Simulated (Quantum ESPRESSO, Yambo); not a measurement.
# Beyond one shot: TlBr (Pm-3m), part 2 of 2

Wanted: G0W0 and self-consistent gaps of TlBr (Pm-3m).

Quantum ESPRESSO 7.5 and Yambo 5.3.0; PBE and many-body steps on it, plane waves. Known limits of the many-body steps: not at the basis limit; no spin-orbit coupling; coarse k mesh.

So far. Step 4 (G0W0): The gap on the mesh goes from 1.86 eV to 3.39 eV, a correction of +1.53 eV. Step 5 (evGW0, cycle 1): Against G0W0 in Yambo (4×4×4 mesh, 111 bands, screening to 149.7 eV, Godby-Needs plasmon pole), the gap moves by +0.152 eV.

### 6. evGW0, cycle 2

Level of this step: evGW0 on PBE, plane waves, norm-conserving pseudopotentials (Yambo).

The corrected levels of the last cycle go back in.

gw3.in

```
HF_and_locXC
gw0
dyson
ppa
em1d
rim_cut
RandQpts= 1000000
RandGvec= 1 RL
EXXRLvcs= 76 Ry
VXCRLvcs= 304 Ry
Chimod= "HARTREE"
% BndsRnXp
 1 | 111 |
%
NGsBlkXp= 11 Ry
% LongDrXp
 1 | 1 | 1 |
%
% GbndRnge
 1 | 111 |
%
DysSolver= "n"
ExtendOut
PPAPntXp= 27.21138 eV
% QPkrange
 1 | 10 | 11 | 23 |
%
GfnQPdb= "E < ./gw2_fix/ndb.QP"
```

Command:

```console
$ OMP_NUM_THREADS=1 mpirun -n 4 yambo -F gw3.in -J gw3,gw1_W -C gw3 > gw3.log
```

Log:

```text
 Yambo, version 5.3.0

 [02] CORE Variables Setup
 =========================

  [... cell, symmetries and grids as in the set-up ...]

  [02.05] Energies & Occupations
  ==============================

  [X] === General ===
  [X] Electronic Temperature                        :  0.000000  0.000000 [eV K]
  [X] Bosonic    Temperature                        :  0.000000  0.000000 [eV K]
  [X] Finite Temperature mode                       : no
  [X] El. density                                   :  0.60275E+24 [cm-3]
[...]
Sx RL components                                 :   4801

   QP @ state[ 1 ] K range                          :   1  10
   QP @ state[ 1 ] b range                          :  11  23
   GF energies kind                                 : Perdew, Burke & Ernzerhof(X)+Perdew, Burke & Ernzerhof(C)+ E < ./gw1/ndb.QP + @E Fit+ E < ./gw2_fix/
   GF WF`s kind                                     : Perdew, Burke & Ernzerhof(X)+Perdew, Burke & Ernzerhof(C)
   Xs energies kind                                 : Perdew, Burke & Ernzerhof(X)+Perdew, Burke & Ernzerhof(C)
   Xs WF`s kind                                     : Perdew, Burke & Ernzerhof(X)+Perdew, Burke & Ernzerhof(C)

 [13] Game Over & Game summary
```

This step gave:

```yaml
quasiparticle_gap_on_the_mesh: 3.564 eV
gap_of_the_density_functional_on_the_mesh: 1.864 eV
k_of_the_valence_top: 0, 0, -0.5
k_of_the_conduction_bottom: 0, 0, -0.5
least_direct_quasiparticle_gap_on_the_computed_points: 3.564 eV
```

Against the cycle before, the gap moves by +0.017 eV.

The program's own table gives 3.816 eV, which is too large where the input levels are shifted: this version takes Σc at the unshifted level E₀, yet steps from the shifted one. The value above is the Newton step from E₀, E₀ + Z(Σc + Σx − Vxc), rebuilt from the printed columns.

### 7. evGW0, cycle 3

gw4.in, as its differences from gw3.in of step 6:

```diff
@@ -27,2 +27,2 @@
 %
-GfnQPdb= "E < ./gw2_fix/ndb.QP"
+GfnQPdb= "E < ./gw3_fix/ndb.QP"
```

Command:

```console
$ OMP_NUM_THREADS=1 mpirun -n 4 yambo -F gw4.in -J gw4,gw1_W -C gw4 > gw4.log
```

Log:

```text
 Yambo, version 5.3.0

 [02] CORE Variables Setup
 =========================

  [... cell, symmetries and grids as in the set-up ...]

  [02.05] Energies & Occupations
  ==============================

  [X] === General ===
  [X] Electronic Temperature                        :  0.000000  0.000000 [eV K]
  [X] Bosonic    Temperature                        :  0.000000  0.000000 [eV K]
  [X] Finite Temperature mode                       : no
  [X] El. density                                   :  0.60275E+24 [cm-3]
[...]
Sx RL components                                 :   4801

   QP @ state[ 1 ] K range                          :   1  10
   QP @ state[ 1 ] b range                          :  11  23
   GF energies kind                                 : Perdew, Burke & Ernzerhof(X)+Perdew, Burke & Ernzerhof(C)+ E < ./gw1/ndb.QP + @E Fit+ E < ./gw2_fix/
   GF WF`s kind                                     : Perdew, Burke & Ernzerhof(X)+Perdew, Burke & Ernzerhof(C)
   Xs energies kind                                 : Perdew, Burke & Ernzerhof(X)+Perdew, Burke & Ernzerhof(C)
   Xs WF`s kind                                     : Perdew, Burke & Ernzerhof(X)+Perdew, Burke & Ernzerhof(C)

 [13] Game Over & Game summary
```

Numbers from this step:

```
quasiparticle gap on the mesh                         : 3.566 eV
gap of the density functional on the mesh             : 1.864 eV
k of the valence top                                  : 0, 0, -0.5
k of the conduction bottom                            : 0, 0, -0.5
least direct quasiparticle gap on the computed points : 3.566 eV
```

Against the cycle before, the gap moves by +0.002 eV.

The program's own table gives 3.821 eV, which is too large where the input levels are shifted: this version takes Σc at the unshifted level E₀, yet steps from the shifted one. The value above is the Newton step from E₀, E₀ + Z(Σc + Σx − Vxc), rebuilt from the printed columns.

### 8. evGW, cycle 1

This step: evGW on PBE, plane waves, norm-conserving pseudopotentials.

gw5.in, as its differences from gw4.in of step 7:

```diff
@@ -27,2 +27,3 @@
 %
-GfnQPdb= "E < ./gw3_fix/ndb.QP"
+GfnQPdb= "E < ./gw1/ndb.QP"
+XfnQPdb= "E < ./gw1/ndb.QP"
```

Command:

```console
$ OMP_NUM_THREADS=1 mpirun -n 4 yambo -F gw5.in -J gw5 -C gw5 > gw5.log
```

Log:

```text
 Yambo, version 5.3.0

 [02] CORE Variables Setup
 =========================

  [... cell, symmetries and grids as in the set-up ...]

  [02.05] Energies & Occupations
  ==============================

  [X] === General ===
  [X] Electronic Temperature                        :  0.000000  0.000000 [eV K]
  [X] Bosonic    Temperature                        :  0.000000  0.000000 [eV K]
  [X] Finite Temperature mode                       : no
  [X] El. density                                   :  0.60275E+24 [cm-3]
[...]
Sx RL components                                 :   4801

   QP @ state[ 1 ] K range                          :   1  10
   QP @ state[ 1 ] b range                          :  11  23
   GF energies kind                                 : Perdew, Burke & Ernzerhof(X)+Perdew, Burke & Ernzerhof(C)+ E < ./gw1/ndb.QP + @E Fit
   GF WF`s kind                                     : Perdew, Burke & Ernzerhof(X)+Perdew, Burke & Ernzerhof(C)
   Xs energies kind                                 : Perdew, Burke & Ernzerhof(X)+Perdew, Burke & Ernzerhof(C)
   Xs WF`s kind                                     : Perdew, Burke & Ernzerhof(X)+Perdew, Burke & Ernzerhof(C)

 [15] Game Over & Game summary
```

This step gave:

```
quasiparticle gap on the mesh                         : 3.843 eV
gap of the density functional on the mesh             : 1.864 eV
k of the valence top                                  : 0, 0, -0.5
k of the conduction bottom                            : 0, 0, -0.5
least direct quasiparticle gap on the computed points : 3.843 eV
```

Against G0W0 in Yambo (4×4×4 mesh, 111 bands, screening to 149.7 eV, Godby-Needs plasmon pole), the gap moves by +0.448 eV.

The program's own table gives 4.051 eV, which is too large where the input levels are shifted: this version takes Σc at the unshifted level E₀, yet steps from the shifted one. The value above is the Newton step from E₀, E₀ + Z(Σc + Σx − Vxc), rebuilt from the printed columns.

### 9. evGW, cycle 2

gw6.in, as its differences from gw5.in of step 8:

```diff
@@ -27,3 +27,3 @@
 %
-GfnQPdb= "E < ./gw1/ndb.QP"
-XfnQPdb= "E < ./gw1/ndb.QP"
+GfnQPdb= "E < ./gw5_fix/ndb.QP"
+XfnQPdb= "E < ./gw5_fix/ndb.QP"
```

Command:

```console
$ OMP_NUM_THREADS=1 mpirun -n 4 yambo -F gw6.in -J gw6 -C gw6 > gw6.log
```

Log:

```text
 Yambo, version 5.3.0

 [02] CORE Variables Setup
 =========================

  [... cell, symmetries and grids as in the set-up ...]

  [02.05] Energies & Occupations
  ==============================

  [X] === General ===
  [X] Electronic Temperature                        :  0.000000  0.000000 [eV K]
  [X] Bosonic    Temperature                        :  0.000000  0.000000 [eV K]
  [X] Finite Temperature mode                       : no
  [X] El. density                                   :  0.60275E+24 [cm-3]
[...]
Sx RL components                                 :   4801

   QP @ state[ 1 ] K range                          :   1  10
   QP @ state[ 1 ] b range                          :  11  23
   GF energies kind                                 : Perdew, Burke & Ernzerhof(X)+Perdew, Burke & Ernzerhof(C)+ E < ./gw1/ndb.QP + @E Fit+ E < ./gw5_fix/
   GF WF`s kind                                     : Perdew, Burke & Ernzerhof(X)+Perdew, Burke & Ernzerhof(C)
   Xs energies kind                                 : Perdew, Burke & Ernzerhof(X)+Perdew, Burke & Ernzerhof(C)
   Xs WF`s kind                                     : Perdew, Burke & Ernzerhof(X)+Perdew, Burke & Ernzerhof(C)

 [15] Game Over & Game summary
```

This step gave:

| Property | Result |
| --- | --- |
| quasiparticle gap on the mesh | 3.965 eV |
| gap of the density functional on the mesh | 1.864 eV |
| k of the valence top | 0, 0, -0.5 |
| k of the conduction bottom | 0, 0, -0.5 |
| least direct quasiparticle gap on the computed points | 3.965 eV |

Against the cycle before, the gap moves by +0.122 eV.

The program's own table gives 4.218 eV, which is too large where the input levels are shifted: this version takes Σc at the unshifted level E₀, yet steps from the shifted one. The value above is the Newton step from E₀, E₀ + Z(Σc + Σx − Vxc), rebuilt from the printed columns.

### 10. evGW, cycle 3

gw7.in, as its differences from gw6.in of step 9:

```diff
@@ -27,3 +27,3 @@
 %
-GfnQPdb= "E < ./gw5_fix/ndb.QP"
-XfnQPdb= "E < ./gw5_fix/ndb.QP"
+GfnQPdb= "E < ./gw6_fix/ndb.QP"
+XfnQPdb= "E < ./gw6_fix/ndb.QP"
```

Command:

```console
$ OMP_NUM_THREADS=1 mpirun -n 4 yambo -F gw7.in -J gw7 -C gw7 > gw7.log
```

Log:

```text
 Yambo, version 5.3.0

 [02] CORE Variables Setup
 =========================

  [... cell, symmetries and grids as in the set-up ...]

  [02.05] Energies & Occupations
  ==============================

  [X] === General ===
  [X] Electronic Temperature                        :  0.000000  0.000000 [eV K]
  [X] Bosonic    Temperature                        :  0.000000  0.000000 [eV K]
  [X] Finite Temperature mode                       : no
  [X] El. density                                   :  0.60275E+24 [cm-3]
[...]
Sx RL components                                 :   4801

   QP @ state[ 1 ] K range                          :   1  10
   QP @ state[ 1 ] b range                          :  11  23
   GF energies kind                                 : Perdew, Burke & Ernzerhof(X)+Perdew, Burke & Ernzerhof(C)+ E < ./gw1/ndb.QP + @E Fit+ E < ./gw5_fix/
   GF WF`s kind                                     : Perdew, Burke & Ernzerhof(X)+Perdew, Burke & Ernzerhof(C)
   Xs energies kind                                 : Perdew, Burke & Ernzerhof(X)+Perdew, Burke & Ernzerhof(C)
   Xs WF`s kind                                     : Perdew, Burke & Ernzerhof(X)+Perdew, Burke & Ernzerhof(C)

 [15] Game Over & Game summary
```

This step gave:

- quasiparticle gap on the mesh: 3.999 eV
- gap of the density functional on the mesh: 1.864 eV
- k of the valence top: 0, 0, -0.5
- k of the conduction bottom: 0, 0, -0.5
- least direct quasiparticle gap on the computed points: 3.999 eV

Against the cycle before, the gap moves by +0.034 eV.

The program's own table gives 4.263 eV, which is too large where the input levels are shifted: this version takes Σc at the unshifted level E₀, yet steps from the shifted one. The value above is the Newton step from E₀, E₀ + Z(Σc + Σx − Vxc), rebuilt from the printed columns.

### 11. evGW, cycle 4

gw8.in, as its differences from gw7.in of step 10:

```diff
@@ -27,3 +27,3 @@
 %
-GfnQPdb= "E < ./gw6_fix/ndb.QP"
-XfnQPdb= "E < ./gw6_fix/ndb.QP"
+GfnQPdb= "E < ./gw7_fix/ndb.QP"
+XfnQPdb= "E < ./gw7_fix/ndb.QP"
```

Command:

```console
$ OMP_NUM_THREADS=1 mpirun -n 4 yambo -F gw8.in -J gw8 -C gw8 > gw8.log
```

Log:

```text
 Yambo, version 5.3.0

 [02] CORE Variables Setup
 =========================

  [... cell, symmetries and grids as in the set-up ...]

  [02.05] Energies & Occupations
  ==============================

  [X] === General ===
  [X] Electronic Temperature                        :  0.000000  0.000000 [eV K]
  [X] Bosonic    Temperature                        :  0.000000  0.000000 [eV K]
  [X] Finite Temperature mode                       : no
  [X] El. density                                   :  0.60275E+24 [cm-3]
[...]
Sx RL components                                 :   4801

   QP @ state[ 1 ] K range                          :   1  10
   QP @ state[ 1 ] b range                          :  11  23
   GF energies kind                                 : Perdew, Burke & Ernzerhof(X)+Perdew, Burke & Ernzerhof(C)+ E < ./gw1/ndb.QP + @E Fit+ E < ./gw5_fix/
   GF WF`s kind                                     : Perdew, Burke & Ernzerhof(X)+Perdew, Burke & Ernzerhof(C)
   Xs energies kind                                 : Perdew, Burke & Ernzerhof(X)+Perdew, Burke & Ernzerhof(C)
   Xs WF`s kind                                     : Perdew, Burke & Ernzerhof(X)+Perdew, Burke & Ernzerhof(C)

 [15] Game Over & Game summary
```

This step gave:

| Item | Value |
| --- | --- |
| quasiparticle gap on the mesh | 4.009 eV |
| gap of the density functional on the mesh | 1.864 eV |
| k of the valence top | 0, 0, -0.5 |
| k of the conduction bottom | 0, 0, -0.5 |
| least direct quasiparticle gap on the computed points | 4.009 eV |

Against the cycle before, the gap moves by +0.009 eV.

The program's own table gives 4.275 eV, which is too large where the input levels are shifted: this version takes Σc at the unshifted level E₀, yet steps from the shifted one. The value above is the Newton step from E₀, E₀ + Z(Σc + Σx − Vxc), rebuilt from the printed columns.

### 12. The runs together

| run | mesh | bands | screening cutoff (eV) | DFT gap (eV) | gap on the mesh (eV) | direct (eV) |
| --- | --- | --- | --- | --- | --- | --- |
| G0W0 | 4×4×4 | 111 | 149.7 | 1.864 | 3.395 | 3.395 |
| evGW0, cycle 1 | 4×4×4 | 111 | 149.7 | 1.864 | 3.547 | 3.547 |
| evGW0, cycle 2 | 4×4×4 | 111 | 149.7 | 1.864 | 3.564 | 3.564 |
| evGW0, cycle 3 | 4×4×4 | 111 | 149.7 | 1.864 | 3.566 | 3.566 |
| evGW, cycle 1 | 4×4×4 | 111 | 149.7 | 1.864 | 3.843 | 3.843 |
| evGW, cycle 2 | 4×4×4 | 111 | 149.7 | 1.864 | 3.965 | 3.965 |
| evGW, cycle 3 | 4×4×4 | 111 | 149.7 | 1.864 | 3.999 | 3.999 |
| evGW, cycle 4 | 4×4×4 | 111 | 149.7 | 1.864 | 4.009 | 4.009 |

### 13. Summary of results

```json
{
  "G0W0": "3.395 eV",
  "evGW0, cycle 1": "3.547 eV",
  "evGW0, cycle 2": "3.564 eV",
  "evGW0, cycle 3": "3.566 eV",
  "evGW, cycle 1": "3.843 eV",
  "evGW, cycle 2": "3.965 eV",
  "evGW, cycle 3": "3.999 eV",
  "evGW, cycle 4": "4.009 eV",
  "known limits": "not at the basis limit; no spin-orbit coupling; coarse k mesh"
}
```

In words: evGW0 ends at 3.57 eV, +0.17 eV from G0W0, after 3 cycles; the last moved the gap by 0.002 eV. evGW ends at 4.01 eV, +0.61 eV from G0W0, after 4 cycles; the last moved the gap by 0.009 eV. Bands and cutoff are finite, so the gap is not at the basis limit. The miss can reach some tenths of an eV and take either sign; the mesh is an error of its own. The 4×4×4 mesh is coarse for this cell, which bears on the long-range parts of exchange and screening. Where an edge is built on 6p states of lead, bismuth or thallium, scalar-relativistic gaps usually stand too wide, by a few tenths to over one eV. The many-body steps are scalar-relativistic: spin-orbit coupling is not in them.

[Paths, hosts, dates, memory and timing lines, banners, echoed tables and standing remarks are left out of the program output.]

[Logs are printed without paths, hosts, clocks, repeated set-up lines and the standing remarks that a program may print on its own settings, such as how far it seeks lower states.]

[Runs of the session that timed out or met a known fault of the program may be left out.]

[Hosts, paths, dates, database ids (printed as entryN), source tags and the programs' standing remarks are cut or masked in the printed files.]
